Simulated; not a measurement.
**Sensitivity of the G0W0 gap of Si3NiP4 (I-42m)**

A base run on Si3NiP4 (I-42m), then changed inputs.

Method: G0W0 on LDA, plane waves, PAW.

In doubt: one-shot GW on d or f shells is unsure, so the values of those runs are not to be relied on.

### Step 1. Starting point

Symmetry: I-42m, No. 121, tetragonal system. Conventional cell: a = 5.160 Å, b = 5.160 Å, c = 10.350 Å, α = 90.00°, β = 90.00°, γ = 90.00°. Nearest to Si lie 4 P at 2.24 Å. Si has 4 P at 2.28 Å nearest. Nearest to Ni lie 4 P at 2.16 Å. Nearest to P lie 1 Ni at 2.16 Å and 3 Si at 2.24 to 2.28 Å. Farther neighbours are not listed.

The cell and positions come from the Crystallography Open Database and are kept as given unless a step says otherwise. The default PAW set here is soft_2. Its files were made with PBE.

### Step 2. The base run: 4×4×4 mesh, 179 empty bands, screening to 69 eV

G0W0 replaces the xc potential by the self-energy, built once from these orbitals. Only a window of levels is corrected, while the sums run over the empty bands that the input names.

input.yaml reads:

```yaml
crystal:
  lattice:
    - [-2.5799, 2.5799, 5.175]
    - [2.5799, -2.5799, 5.175]
    - [2.5799, 2.5799, -5.175]
  atoms:
    - { symbol: Si, position: [0.5, 0.5, 0.0] }
    - { symbol: Si, position: [0.25, 0.75, 0.5] }
    - { symbol: Si, position: [0.75, 0.25, 0.5] }
    - { symbol: Ni, position: [0.0, 0.0, 0.0] }
    - { symbol: P, position: [0.6386, 0.1242, 0.0] }
    - { symbol: P, position: [0.8758, 0.8758, 0.5144] }
    - { symbol: P, position: [0.1242, 0.6386, 0.0] }
    - { symbol: P, position: [0.3614, 0.3614, 0.4856] }
kpoints:
  mp_grid: { grid: [4, 4, 4] }
hamiltonian:
  xc: lda
scf:
  occupations: { method: fixed }
gw:
  n_empty_bands: 179
  ecut_chi: 69
  qp_bands: [v2, c2]
  qp_kpoints: band_edges
  screening: { model: contour_deformation }
```

On the command line:

```console
dft run input.yaml --threads 3 --pin off --max-ram 92160MiB --backend cuda --events-out ev --progress --plain --runs-dir out --devices 1 --max-vram 13GiB
```

Numbers of over 12 decimals in the logs are rounded to 6 here.

What it wrote:

```text
GPUs: using 1 of 1 available (devices: 1).
Engine: dft, x86_64-unknown-linux-gnu
Pseudopotentials: kind: paw
Pseudopotential: Si, paw, valence charge 4, recommended cutoff 420 eV (normal), Si.paw
Pseudopotential: Ni, paw, valence charge 18, recommended cutoff 420 eV (normal), Ni.paw
Pseudopotential: P, paw, valence charge 5, recommended cutoff 420 eV (normal), P.paw
Functional definition: SPW92
  exchange = slater_x
  correlation = pw_c
device memory: the entry about to start is reckoned to put 2.6 GiB on a device that reports 25.2 GiB free (of which the cap on the GPU budget leaves the run 13.0 GiB)
GPU FFT provider: cuFFT
GPU libraries: cuBLAS 13.8.2, cuFFT 12.4.0, cuSOLVER 12.3.4
Crystal: 8 atoms, lattice volume = 137.777 Å³
Basis set: ecut = 420 eV, 2705 PW (Γ)
Bands: 33, of which v1, the nominal top of the filled ones, is band 25 counted from 1 (24 counted from 0)
Symmetry: 8 space group operations
Space group: I-42m (ITA 121), of the structure as read, at distance tolerance 5.2e-5 Å
k-points: 13 of 64 (time reversal used)
Non-local potential: Si, projectors of the file, l = 0: 2, l = 1: 2, l = 2: 2
Non-local potential: Ni, projectors of the file, l = 0: 3, l = 1: 2, l = 2: 3, l = 3: 1
Non-local potential: P, projectors of the file, l = 0: 2, l = 1: 2, l = 2: 2
PAW form: soft (Blöchl's): semilocal exchange-correlation on the pseudo side does not see the compensation charge
PAW frozen core: Si, regenerated for the run's functional, and the local potential with it (the file was generated under x = pbe(κ = 0.804, μ = 0.219515), c = pbe(β = 0.066725))
PAW frozen core: Ni, regenerated for the run's functional, and the local potential with it (the file was generated under x = pbe(κ = 0.804, μ = 0.219515), c = pbe(β = 0.066725))
PAW frozen core: P, regenerated for the run's functional, and the local potential with it (the file was generated under x = pbe(κ = 0.804, μ = 0.219515), c = pbe(β = 0.066725))
PAW one-centre angular grid: Si, 110 points (default); XC on 64 Gauss nodes
PAW one-centre angular grid: Ni, 590 points (default); XC on 64 Gauss nodes
PAW one-centre angular grid: P, 110 points (default); XC on 64 Gauss nodes
Initial density: superposition of atomic densities (neutral atoms: chi_scale 0, normalization atom), corrected by the library's trained network
Initial wavefunctions: pseudopotential atomic-orbital guess
GPU buffer pool allocated for 91125 grid points (all kernels)
GPU transforms: local potential and band sums: pruned to the plane-wave sphere, on 45×45×45
Functional: x = slater, c = lda
SCF iter   1: F=—  HF=-10505.559935 eV  |F-HF|=—  |Δ(HF+E_count)|=         —  Δρ=8.50e-3  dr2=5.73e-2  ethr=1.77e-3  ⟨swp⟩=6.0  Hψ=1945  notcnv=0  defer=67
[...]
E_vxc        = -501.023981  (∫ρ·V_xc dr)
  E_paw        = -5182.016825  (= ΣΔE_a)
  E_vpaw       = -568.191516  (= ΣTr[D̂ρ^β])
  E_aug_tail   = 0.000434  (compensation charges beyond the density's cutoff)
  E_ewald      = -2830.754907
  E_core_change = 1.156519  (= ΣΔE_core)
  E_smearing   = -0.000000  (= −TS)
  E_closure    = -0.000000  (closes the sum)
  Σ components = -10505.548452   (vs F -10505.548452, Δ=0.00e0)
--- Band table (eV; the first three rows and the last of 13) ---
  k-point 0: bands = [... 21 lower, 6.9652, 8.1978, 8.6150, 8.6150, 9.1160, 9.3011, 10.7620, 10.7620, ... 4 higher]
  k-point 1: bands = [... 21 lower, 7.0118, 7.2460, 7.5608, 8.5054, 9.3967, 10.6293, 10.8382, 11.1324, ... 4 higher]
  k-point 2: bands = [... 21 lower, 7.0657, 7.8701, 8.2202, 8.3068, 9.3016, 9.9638, 10.1724, 11.1775, ... 4 higher]
  k-point 12: bands = [... 21 lower, 6.3747, 7.5892, 7.5892, 7.6803, 8.9090, 9.0048, 9.0048, 9.2245, ... 4 higher]
--- G₀W₀: contour deformation, 8 samples at zero and on the imaginary axis and 1 off it, 64 q-points, 179 empty bands' worth ---
  eigenvalues of the whole cell's RPA ε∞ on this k-mesh (on a slab, of 1 + 4πα/V) = 18.9354, 18.9354, 20.5952; static W/v taken at q = 0 is 0.051473
  bands read: the sum over 204 bands ends inside a degenerate multiplet in 1 slot, whose members it reads at an even weight; the widest, k=8: bands 204 to 205 (counted from 1) at 1/2 each
  gw.qp_kpoints: band_edges: 10 of 13 stored k-points solved, in 1 pass; an edge of the gap read off the rows below is read off those points alone
    valence top: of the k-points left out ik 4 came nearest to being solved in a further pass, in band 25 (counted from 1, as in the quasiparticle table): it holds the edge there only if its correction is more favourable than any solved in that band by at least 0.532 eV; those differ by 0.187 eV
    conduction bottom: of the k-points left out ik 11 came nearest to being solved in a further pass, in band 26 (counted from 1, as in the quasiparticle table): it holds the edge there only if its correction is more favourable than any solved in that band by at least 0.895 eV; those differ by 0.178 eV
    ik  band        ε_KS         Σx   Σc(E_QP)       V_xc       Z   E_QP_lin       E_QP  E_QP is
     0    24      8.6150   -23.4964     2.5856   -21.2316  0.7228     8.9342     8.9359  root
     0    25      8.6150   -23.4964     2.5856   -21.2316  0.7228     8.9342     8.9359  root
     0    26      9.1160   -18.4789    -1.4615   -20.5044  0.7301     9.6841     9.6800  root
     0    27      9.3011   -12.5424    -3.0954   -16.2206  0.7504     9.8904     9.8839  root
     1    24      7.5608   -26.1219     3.6793   -22.8229  0.6793     7.9356     7.9410  root
     1    25      8.5054   -23.5047     2.6849   -21.1320  0.7193     8.8157     8.8175  root
     1    26      9.3967   -10.0368    -3.5271   -14.0759  0.7555     9.9147     9.9086  root
     1    27     10.6293    -9.5474    -4.1606   -14.2917  0.7418    11.2208    11.2130  root
[...]
12    24      7.5892   -20.9874     2.7517   -18.4649  0.7048     7.8168     7.8184  root
    12    25      7.6803   -30.6169     4.5077   -26.5896  0.6660     8.1523     8.1607  root
    12    26      8.9090    -9.1674    -3.5250   -13.1641  0.7597     9.3862     9.3807  root
    12    27      9.0048   -15.5602    -2.2307   -18.3442  0.7380     9.5624     9.5580  root
[key lines of the parts left out:]
SCF converged after 8 iterations
Free energy (F): -10505.548452 eV
Fermi energy:    8.615041 eV
```

Elapsed: 19 s, on 1 × NVIDIA H100 80GB HBM3 (shared by 6 runs) with 3 threads of AMD EPYC 7R13 (Zen 3), shared host; peak memory 1.3 GiB.

This step gave:

| Quantity | Value |
| --- | --- |
| bands summed | 204 |
| RPA ε∞ on this mesh (eigenvalues) | 18.94, 18.94, 20.60 |
| plane waves in the screening matrix | 187 |
| q-points in the mesh | 64 |
| G0W0 gap on the mesh | 0.4448 eV |
| k of the valence top | 0, 0, 0 |
| k of the conduction bottom | -0.5, -0.5, -0.5 |
| starting gap on the mesh | 0.2940 eV |
| Z at the valence top | 0.7228 |
| Z at the conduction bottom | 0.7597 |
| least direct G0W0 gap on the computed points | 0.7441 eV |

The gap on the mesh goes from 0.29 eV to 0.44 eV, a correction of +0.15 eV. Between the two edge states, bare exchange in place of the xc potential would open the gap by 6.26 eV, and correlation takes back 6.11 eV.

### Step 3. Variant: norm-conserving files, smooth pair densities

This step: G0W0 on LDA, plane waves, norm-conserving pseudopotentials.

Edit input.yaml of step 2 so:

```diff
@@ -18,2 +18,3 @@
   xc: lda
+  pseudopotentials: { kind: nc }
 scf:
@@ -21,4 +22,4 @@
 gw:
-  n_empty_bands: 179
-  ecut_chi: 69
+  n_empty_bands: 223
+  ecut_chi: 80
   qp_bands: [v2, c2]
@@ -26 +27,2 @@
   screening: { model: contour_deformation }
+  pair_densities: pseudo
```

What it wrote:

```text
GPUs: using 1 of 1 available (devices: 1).
[...]
GPU FFT provider: cuFFT
GPU libraries: cuBLAS 13.8.2, cuFFT 12.4.0, cuSOLVER 12.3.4
Crystal: 8 atoms, lattice volume = 137.777 Å³
Basis set: ecut = 1333.357926 eV, 15323 PW (Γ)
Bands: 33, of which v1, the nominal top of the filled ones, is band 25 counted from 1 (24 counted from 0)
[... 1 set-up line as in the run before ...]
[...]
k-points: 13 of 64 (time reversal used)
[...]
GPU buffer pool allocated for 512000 grid points (all kernels)
[...]
SCF iter   1: F=—  HF=-5674.496107 eV  |F-HF|=—  |Δ(HF+E_count)|=         —  Δρ=1.15e-1  dr2=2.49e1  ethr=3.10e-3  ⟨swp⟩=5.4  Hψ=1999  notcnv=0  defer=54
[...]
SCF iter  12: F=-5669.800935 eV  HF=-5669.800935 eV  |F-HF|=4.90e-9  |Δ(HF+E_count)|=   5.63e-8  Δρ=1.45e-6  dr2=5.69e-9  ethr=2.00e-10  ⟨swp⟩=13.5  Hψ=2470  notcnv=0
SCF 1 converged in 12 iterations: F = -5669.800935 eV  dr2 = 5.69e-9
[...]
NSCF: frozen V_eff on 13 k-points
[...]
G₀W₀ screening: q 1/13
[... further progress lines ...]
[...]
SCF converged after 12 iterations
Free energy (F): -5669.800935 eV
[...]
Internal energy: -5669.800935 eV  (E = F + TS)
E sigma→0 (E₀):  -5669.800935 eV
Fermi energy:    8.628451 eV
[...]
--- Band table (eV; the first three rows and the last of 13) ---
  k-point 0: bands = [... 21 lower, 6.9862, 8.2171, 8.6285, 8.6285, 9.1301, 9.3185, 10.7814, 10.7814, ... 4 higher]
  k-point 1: bands = [... 21 lower, 7.0313, 7.2603, 7.5779, 8.5204, 9.4160, 10.6450, 10.8535, 11.1540, ... 4 higher]
  k-point 2: bands = [... 21 lower, 7.0841, 7.8856, 8.2384, 8.3210, 9.3122, 9.9820, 10.1870, 11.1994, ... 4 higher]
  k-point 12: bands = [... 21 lower, 6.3960, 7.6099, 7.6099, 7.6953, 8.9286, 9.0218, 9.0218, 9.2450, ... 4 higher]
[...]
0    24      8.6285   -20.8019     2.5454   -18.2063  0.7222     8.5782     8.5782  root
     0    25      8.6285   -20.8019     2.5454   -18.2063  0.7222     8.5782     8.5782  root
     0    26      9.1301   -15.7360    -1.5122   -17.4764  0.7302     9.3590     9.3583  root
     0    27      9.3185   -10.2655    -3.1503   -13.6838  0.7493     9.5877     9.5865  root
     1    24      7.5779   -23.3518     3.6396   -19.8104  0.6798     7.6757     7.6761  root
     1    25      8.5204   -20.8488     2.6443   -18.1642  0.7188     8.4801     8.4801  root
     1    26      9.4160    -8.3618    -3.5642   -12.1452  0.7540     9.6362     9.6352  root
     1    27     10.6450    -7.4570    -4.1809   -11.8125  0.7390    10.8204    10.8197  root
[...]
12    24      7.6099   -18.9972     2.7261   -16.2361  0.7039     7.5748     7.5748  root
    12    25      7.6953   -27.0372     4.4566   -22.7596  0.6662     7.8729     7.8743  root
    12    26      8.9286    -7.6952    -3.5546   -11.4341  0.7581     9.1134     9.1128  root
    12    27      9.0218   -13.2496    -2.2819   -15.8017  0.7381     9.2929     9.2920  root
```

Wall time 47 s (1 × NVIDIA H100 80GB HBM3 (shared by 6 runs) with 3 threads); peak memory 2.2 GiB.

The G0W0 gap on the mesh is 0.535 eV.

Against the base:

| setting | base | variant |
| --- | --- | --- |
| files | default PAW | norm-conserving |
| empty bands | 179 | 223 |
| screening cutoff (eV) | 69 | 80 |
| pair densities | - | pseudo |

| quantity | variant | base |
| --- | --- | --- |
| starting gap on the mesh | 0.300 | 0.294 |
| G0W0 gap on the mesh | 0.535 | 0.445 |
| least direct G0W0 gap on the computed points | 0.780 | 0.744 |
| Z at the valence top | 0.722 | 0.723 |
| Z at the conduction bottom | 0.758 | 0.760 |

### Step 4. What came out

```json
{"base": "0.44 eV, 19 s", "norm-conserving files, smooth pair densities": "0.53 eV, 47 s"}
```

What this shows: Norm-conserving files, smooth pair densities: the gap moves by +0.09 eV and the time by a factor of 2.5 (the plane-wave cutoff goes from 420 to 1333.36 eV). The variant differs from the base in files, empty bands, screening cutoff and pair densities together, so the change can't be laid to one of them. All runs here use a coarse mesh and modest cutoffs; they test settings and are not final values. The 4×4×4 mesh is coarse for this cell (its supercell is 25 Å along the shortest edge). The RPA ε∞ on it, from the LDA start, is 18.94 and 20.60; such meshes misread the long-range screening, most where the gap is narrow. The runs have no spin polarisation. For a closed low-spin shell that is the natural state; where a d or f shell is open it is a constraint, and the gap is then not the crystal's own. With d states at the gap, one-shot GW leans hard on its start.

[Paths, hosts, dates, memory and timing lines, banners, echoed tables and standing remarks are left out of the program output.]

[Logs are printed without paths, hosts, clocks, repeated set-up lines and the standing remarks that a program may print on its own settings, such as how far it seeks lower states.]

[Runs of the session that timed out or met a known fault of the program may be left out.]

[Cells called generated may have been cut or substituted from an entry of the Crystallography Open Database or the Materials Project.]

[Hosts, paths, dates, database ids (printed as entryN), source tags and the programs' standing remarks are cut or masked in the printed files.]
